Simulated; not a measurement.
**GaO (model structure): convergence and level of theory in optics**

Aim: to see which settings the spectrum of GaO (model structure) depends on, and what each costs. The structure is a model built here, which may or may not match a known phase. The cell given below was relaxed beforehand with the program.

Program: an electronic-structure code. Level of theory: DFT, PBE, plane-wave PAW, default files, scalar-relativistic, independent-particle optical response without local fields. Results are calculated unless marked as measured.

## (1) The starting structure

The cell holds 4 atoms: 2 Ga and 2 O. Cell: a = 3.099 Å, b = 5.368 Å, c = 31.662 Å, α = 90.0°, β = 90.0°, γ = 30.0°. All S replaced by O in a single layer of GaS. Vacuum lies along c.

## (2) Spectrum

With the density converged, the vertical transitions are summed over the zone.

Input file input.yaml:

```yaml
crystal:
  lattice:
    - [3.0992659771, 0.0, 0.0]
    - [4.6488989657, 2.6840430693, 0.0]
    - [0.0, 0.0, 31.661982814]
  atoms:
    - { symbol: Ga, position: [0.0, 0.0, 0.3656518368] }
    - { symbol: Ga, position: [0.0, 0.0, 0.2865498943] }
    - { symbol: O, position: [0.0, 0.6666666667, 0.3887816234] }
    - { symbol: O, position: [0.0, 0.6666666667, 0.2634201076] }
  periodic: [true, true, false]
kpoints:
  mp_grid: { grid: [17, 17, 1] }
scf:
  occupations: { method: fixed }
hamiltonian:
  xc: pbe
  pseudopotentials: { kind: paw }
output:
  optics:
    e_range: [0, 12]
    de: 0.05
    sigma: 0.05
    nscf_kmesh: { grid: [29, 29, 1] }
    bands: { spectra_wanted_up_to: 12 }
```

Command:

```sh
> dft run input.yaml --threads 4 --pin off --max-ram 8192MiB --backend cpu --events-out ev --progress --plain --runs-dir out
```

Numbers of over 12 decimals in the logs are rounded to 6 here.

The log of the run:

```text
[...]
Crystal: 4 atoms, lattice volume = 263.382 Å³
Basis set: ecut = 420 eV, 5109 PW (Γ)
Bands: 23, of which v1, the nominal top of the filled ones, is band 19 counted from 1 (18 counted from 0)
[...]
Space group: P-6m2 (ITA 187), of the structure as read, at distance tolerance 6.4e-5 Å
k-points: 33 of 289 (time reversal used)
[...]
preconditioner: auto → Resta (q_TF=auto, 1.976 Å⁻¹)  ε∞=1.8  [insulator: Δε(μ)=1.611 eV  Ē_g=16.164 eV  n_scr=18 (ndim 8)  ℏωp=14.1 eV  f_vac=0.778  ε∞_Penn≈1.8  vacuum switching on, ρ_ref=1.9e-2 e/Å³]
[...]
SCF 1 converged in 10 iterations: F = -8701.692884 eV  dr2 = 4.48e-13
[...]
SCF converged after 10 iterations
Free energy (F): -8701.692884 eV
[...]
Fermi energy:    -6.947157 eV
[...]
(head of the table of spectra)
# eps_inf(xx yy zz) = 1.992700 1.992700 1.961780
# eps_inf_bands = all
# eps_inf_summed_bands(xx yy zz) = 1.951266 1.951266 1.913538
# eps_inf_completed(xx yy zz) = 1.992700 1.992700 1.961780
# k_sum = mesh_cells
# eps2_relative_error = 0.0101
# eps_inf_relative_error = 0.0040
# f_sum_n_eff(xx yy zz) = 11.601633 11.601633 10.426641 of n_electrons = 38.000000
# f_sum_n_eff_momentum_only(xx yy zz) = 11.543649 11.543649 10.330115
# n_bands = 46
# n_bands_set_by = photon_energy
# valid_up_to_ev = 16.280389
# evaluated_top_ev = 38.800000
# all_electron_strengths = true
# band_completion = completed
# lanczos_steps = 9
# wanted_up_to_ev = 12.000000
# change_inside_cells = 0.0004 (estimated)
```

It took 63 s on 4 threads of Intel Xeon 6975P-C (Granite Rapids), shared host; peak memory 1.9 GiB.

Read-outs, printed or worked out from the files:

- static polarisability along x: 2.501 Å
- onset (0.5 % absorbance, or the direct gap if higher): 3.107 eV
- strongest absorbance peak: 3.762 eV
- peak absorbance: 18.82 %
- least direct gap on the mesh: 2.181 eV
- bands summed: 46
- spectra valid up to: 16.28 eV
- program's estimate of the k-sum error in Im epsilon: 1 %
- electrons in the f-sum: 11.60

The absorbance of the free sheet, E ∥ x or y has structure finer than the step of the table below, so its rows give means over 0.25 eV, whole bins alone (the curve runs from 0 to 12 eV). Peaks (eV: height): 3.750: 18.7, 6.300: 12.8, 8.400: 14.2, 10.300: 12.1, 11.300: 13.8, 11.550: 15.6.

Table of absorbance of the free sheet, E ∥ x or y by photon energy; means over each step:

```csv
photon energy (eV),"absorbance of the free sheet, E ∥ x or y (%)"
2.75,0
3.00,0.145
3.25,5.85
3.50,8.89
3.75,14.8
4.00,8.47
4.25,5.74
4.50,4.49
4.75,3.81
5.00,3.42
5.25,3.59
5.50,3.75
5.75,5.63
6.00,9.52
6.25,11.5
6.50,10.5
6.75,10.6
7.00,10.6
7.25,10.1
7.50,10.2
7.75,10.8
8.00,12.3
8.25,12.2
8.50,12.1
8.75,6.92
9.00,7.14
9.25,6.25
9.50,8.00
9.75,10.3
10.00,11.2
10.25,11.6
10.50,10.2
10.75,8.84
11.00,8.46
11.25,11.8
11.50,12.6
11.75,13.1
```

## (3) Spin-orbit coupling

Does spin-orbit coupling matter here? It needs spinor wave functions, so it costs several times more.

This step: DFT, PBE, plane-wave PAW, default files, with spin-orbit coupling, independent-particle optical response without local fields.

input.yaml, as its differences from that of step 2:

```diff
@@ -17,3 +17,6 @@
   xc: pbe
-  pseudopotentials: { kind: paw }
+  pseudopotentials: { kind: paw_fr }
+magnetization:
+  noncollinear: true
+  spin_orbit: true
 output:
```

The log of the run:

```text
[...]
Crystal: 4 atoms, lattice volume = 263.382 Å³
Basis set: ecut = 420 eV, 5109 PW (Γ)
Bands: 46, of which v1, the nominal top of the filled ones, is band 38 counted from 1 (37 counted from 0)
[...]
k-points: 33 of 289 (time reversal used)
[...]
SCF 1 converged in 11 iterations: F = -8701.854776 eV  dr2 = 2.37e-12
[...]
SCF converged after 11 iterations
Magnetization: |M| = 0.0000 μB,  M = (+0.0000, +0.0000, +0.0000) μB
[...]
Free energy (F): -8701.854776 eV
[...]
Fermi energy:    -6.945935 eV
[...]
(head of the table of spectra)
# eps_inf(xx yy zz) = 1.992625 1.992625 1.961532
# eps_inf_bands = all
# eps_inf_summed_bands(xx yy zz) = 1.950248 1.950248 1.912015
# eps_inf_completed(xx yy zz) = 1.992625 1.992625 1.961532
# k_sum = mesh_cells
# eps2_relative_error = 0.0008
# eps_inf_relative_error = 0.0041
# f_sum_n_eff(xx yy zz) = 11.511497 11.511497 10.301875 of n_electrons = 38.000000
# f_sum_n_eff_momentum_only(xx yy zz) = 11.476773 11.476773 10.231518
# n_bands = 90
# n_bands_set_by = photon_energy
# valid_up_to_ev = 15.913400
# evaluated_top_ev = 38.450000
# all_electron_strengths = true
# band_completion = completed
# lanczos_steps = 9
# wanted_up_to_ev = 12.000000
# change_inside_cells = 0.0004 (estimated)
```

It took 11 min on 4 threads; peak memory 5 GiB; 21 min of CPU time.

Read-outs, printed or worked out from the files:

* strongest absorbance peak: 3.763 eV
* peak absorbance: 18.70 %
* bands summed: 90
* spectra valid up to: 15.91 eV
* program's estimate of the k-sum error in Im epsilon: 0.08 %
* electrons in the f-sum: 11.51

The absorbance of the free sheet has structure finer than the step of the table below, so its rows give means over 0.25 eV, whole bins alone (the curve runs from 0 to 12 eV). Peaks (eV: height): base run 3.750: 18.7, 6.300: 12.8, 8.400: 14.2, 10.300: 12.1, 11.300: 13.8, 11.550: 15.6; spin-orbit coupling 3.750: 18.5, 6.300: 12.8, 8.400: 14.2, 10.300: 12.0, 11.300: 13.6, 11.550: 15.5.

The runs together. Absorbance of the free sheet against photon energy; means over each step:

```csv
photon energy (eV),base run (%),spin-orbit coupling (%)
2.75,0,4.7e-4
3.00,0.145,0.145
3.25,5.85,5.84
3.50,8.89,8.88
3.75,14.8,14.8
4.00,8.47,8.48
4.25,5.74,5.74
4.50,4.49,4.51
4.75,3.81,3.81
5.00,3.42,3.41
5.25,3.59,3.59
5.50,3.75,3.76
5.75,5.63,5.62
6.00,9.52,9.48
6.25,11.5,11.5
6.50,10.5,10.5
6.75,10.6,10.6
7.00,10.6,10.6
7.25,10.1,10.1
7.50,10.2,10.2
7.75,10.8,10.8
8.00,12.3,12.3
8.25,12.2,12.2
8.50,12.1,12.1
8.75,6.92,6.91
9.00,7.14,7.15
9.25,6.25,6.25
9.50,8.00,8.00
9.75,10.3,10.3
10.00,11.2,11.1
10.25,11.6,11.6
10.50,10.2,10.2
10.75,8.84,8.85
11.00,8.46,8.51
11.25,11.8,11.8
11.50,12.6,12.7
11.75,13.1,13.1
```

The static polarisability stays at 2.50 Å, the least direct gap stays at 2.18 eV, the onset stays at 3.11 eV and the strongest peak stays at 3.76 eV, at 10 times the base run's time.

## (4) Another setting tried

In this try the input is made faulty on purpose, to show what that does.

This step: DFT, PBE, plane-wave PAW, default files, scalar-relativistic, independent-particle optical response without local fields.

input.yaml, as its differences from that of step 3:

```diff
@@ -15,8 +15,6 @@
   occupations: { method: fixed }
+  max_iter: 60
 hamiltonian:
   xc: pbe
-  pseudopotentials: { kind: paw_fr }
-magnetization:
-  noncollinear: true
-  spin_orbit: true
+  pseudopotentials: { kind: paw }
 output:
@@ -25,3 +23,3 @@
     de: 0.05
-    sigma: 0.05
+    sigma: "0.1 nm"
     nscf_kmesh: { grid: [29, 29, 1] }
```

The log of the run:

```text
Error: YAML parse error: error: line 24 column 12: expected [energy], got [length] (`nm`)
  --> <input>:24:12
   |
22 |     e_range: [0, 12]
23 |     de: 0.05
24 |     sigma: "0.1 nm"
   |            ^ expected [energy], got [length] (`nm`)
25 |     nscf_kmesh: { grid: [29, 29, 1] }
26 |     bands: { spectra_wanted_up_to: 12 }
   |
```

Run time: 0.02 s. Hardware: 4 threads; peak memory 0.1 GiB.

The run ended with an error.

The program's message: “Error: YAML parse error: error: line 24 column 12: expected [energy], got [length] (`nm`)”

The change that led to it: output.optics.sigma = "0.1 nm".

The cure is to go back to the base run's input.

## (5) Functional r2SCAN

The geometry of step 2 again, with the functional and the cutoff changed.

One rung up from the GGA: a meta-GGA.

This step: DFT, r2SCAN, plane-wave PAW, default files, scalar-relativistic, independent-particle optical response without local fields.

input.yaml, as its differences from that of step 4:

```diff
@@ -15,5 +15,4 @@
   occupations: { method: fixed }
-  max_iter: 60
 hamiltonian:
-  xc: pbe
+  xc: r2scan
   pseudopotentials: { kind: paw }
@@ -23,3 +22,3 @@
     de: 0.05
-    sigma: "0.1 nm"
+    sigma: 0.05
     nscf_kmesh: { grid: [29, 29, 1] }
```

Total energies of two functionals don't compare. The cutoff isn't typed and follows the default for these files.

The log of the run:

```text
[...]
Crystal: 4 atoms, lattice volume = 263.382 Å³
Basis set: ecut = 500 eV, 6739 PW (Γ), exchange–correlation on 96×160×960 points (64 copies of the dense FFT grid, shifted against one another)
Bands: 23, of which v1, the nominal top of the filled ones, is band 19 counted from 1 (18 counted from 0)
[...]
k-points: 33 of 289 (time reversal used)
[...]
SCF 1 converged in 10 iterations: F = -8718.802239 eV  dr2 = 3.97e-12
[...]
SCF converged after 10 iterations
Free energy (F): -8718.802239 eV
[...]
Fermi energy:    -7.282234 eV
[...]
(head of the table of spectra)
# eps_inf(xx yy zz) = 1.856719 1.856719 1.811137
# eps_inf_bands = all
# eps_inf_summed_bands(xx yy zz) = 1.813653 1.813653 1.760137
# eps_inf_completed(xx yy zz) = 1.856719 1.856719 1.811137
# k_sum = mesh_cells
# eps2_relative_error = 0.0013
# eps_inf_relative_error = 0.0044
# f_sum_n_eff(xx yy zz) = 11.713275 11.713275 10.360817 of n_electrons = 38.000000
# f_sum_n_eff_momentum_only(xx yy zz) = 10.747792 10.747792 9.400624
# n_bands = 44
# n_bands_set_by = photon_energy
# valid_up_to_ev = 16.265962
# evaluated_top_ev = 39.850000
# all_electron_strengths = true
# band_completion = completed
# lanczos_steps = 9
# wanted_up_to_ev = 12.000000
# change_inside_cells = 0.0003 (estimated)
```

Run time: 2.3 min. Hardware: 4 threads; peak memory 2.8 GiB; 6.9 min of CPU time.

Numbers from this step:

| Quantity | Value |
| --- | --- |
| static polarisability along x | 2.159 Å |
| onset (0.5 % absorbance, or the direct gap if higher) | 3.498 eV |
| strongest absorbance peak | 4.162 eV |
| peak absorbance | 18.76 % |
| least direct gap on the mesh | 2.659 eV |
| bands summed | 44 |
| spectra valid up to | 16.27 eV |
| program's estimate of the k-sum error in Im epsilon | 0.13 % |
| electrons in the f-sum | 11.71 |

The absorbance of the free sheet has structure finer than the step of the table below, so its rows give means over 0.25 eV, whole bins alone (the curve runs from 0 to 12 eV). Peaks (eV: height): base run 3.750: 18.7, 6.300: 12.8, 8.400: 14.2, 10.300: 12.1, 11.300: 13.8, 11.550: 15.6; functional r2SCAN 4.150: 18.6, 6.800: 12.9, 8.650: 13.0, 9.150: 12.9, 11.150: 11.6.

The runs together. The absorbance of the free sheet by photon energy; means over each step:

```csv
photon energy (eV),base run (%),functional r2SCAN (%)
2.75,0,0
3.00,0.145,0
3.25,5.85,0
3.50,8.89,2.11
3.75,14.8,7.39
4.00,8.47,10.1
4.25,5.74,13.1
4.50,4.49,7.11
4.75,3.81,5.29
5.00,3.42,4.32
5.25,3.59,3.73
5.50,3.75,3.34
5.75,5.63,3.34
6.00,9.52,3.52
6.25,11.5,5.55
6.50,10.5,10.00
6.75,10.6,11.3
7.00,10.6,9.56
7.25,10.1,9.89
7.50,10.2,10.3
7.75,10.8,10.0
8.00,12.3,9.77
8.25,12.2,10.0
8.50,12.1,11.1
8.75,6.92,11.9
9.00,7.14,11.4
9.25,6.25,10.9
9.50,8.00,6.82
9.75,10.3,7.17
10.00,11.2,6.29
10.25,11.6,9.39
10.50,10.2,10.3
10.75,8.84,10.8
11.00,8.46,10.2
11.25,11.8,11.1
11.50,12.6,8.93
11.75,13.1,8.09
```

The static polarisability goes from 2.50 to 2.16 Å, the least direct gap goes from 2.18 to 2.66 eV, the onset goes from 3.11 to 3.50 eV and the strongest peak goes from 3.76 to 4.16 eV, at 2.1 times the base run's time.

## (6) Sum at the mesh points, 29×29×1

Without k·p interpolation the sum runs over the mesh points alone, as most programs do it; it is cheaper and noisier.

This step: DFT, PBE, plane-wave PAW, default files, scalar-relativistic, independent-particle optical response without local fields.

input.yaml, as its differences from that of step 5:

```diff
@@ -16,3 +16,3 @@
 hamiltonian:
-  xc: r2scan
+  xc: pbe
   pseudopotentials: { kind: paw }
@@ -24,2 +24,3 @@
     nscf_kmesh: { grid: [29, 29, 1] }
+    kdotp_interpolation: "off"
     bands: { spectra_wanted_up_to: 12 }
```

The log of the run:

```text
[...]
Crystal: 4 atoms, lattice volume = 263.382 Å³
Basis set: ecut = 420 eV, 5109 PW (Γ)
Bands: 23, of which v1, the nominal top of the filled ones, is band 19 counted from 1 (18 counted from 0)
[...]
k-points: 33 of 289 (time reversal used)
[...]
SCF 1 converged in 10 iterations: F = -8701.692884 eV  dr2 = 4.48e-13
[...]
SCF converged after 10 iterations
Free energy (F): -8701.692884 eV
[...]
Fermi energy:    -6.947157 eV
[...]
(head of the table of spectra)
# eps_inf(xx yy zz) = 1.992694 1.992694 1.961731
# eps_inf_bands = all
# eps_inf_summed_bands(xx yy zz) = 1.951260 1.951260 1.913488
# eps_inf_completed(xx yy zz) = 1.992694 1.992694 1.961731
# k_sum = mesh_points (output.optics.kdotp_interpolation: off)
# eps_inf_relative_error = 0.0010
# f_sum_n_eff(xx yy zz) = 11.601302 11.601302 10.425141 of n_electrons = 38.000000
# f_sum_n_eff_momentum_only(xx yy zz) = 11.543649 11.543649 10.330115
# n_bands = 46
# n_bands_set_by = photon_energy
# valid_up_to_ev = 16.347868
# evaluated_top_ev = 38.700000
# all_electron_strengths = true
# band_completion = completed
# lanczos_steps = 9
# wanted_up_to_ev = 12.000000
```

Elapsed: 38 s, on 4 threads; peak memory 1.5 GiB; 2.2 min of CPU time.

This step gave:

| Quantity | Value |
| --- | --- |
| static polarisability along x | 2.501 Å |
| least direct gap on the mesh | 2.181 eV |
| bands summed | 46 |
| spectra valid up to | 16.35 eV |
| electrons in the f-sum | 11.60 |

The sum runs over mesh points 0.14 Å⁻¹ apart with no interpolation, so peaks are partly noise of the mesh and static values carry its error.

(Part 1 of 2 ends here.)

[Logs are printed without paths, hosts, clocks, repeated set-up lines and the standing remarks that a program may print on its own settings, such as how far it seeks lower states.]

[Hosts, paths, dates, database ids (printed as entryN), source tags and the programs' standing remarks are cut or masked in the printed files.]
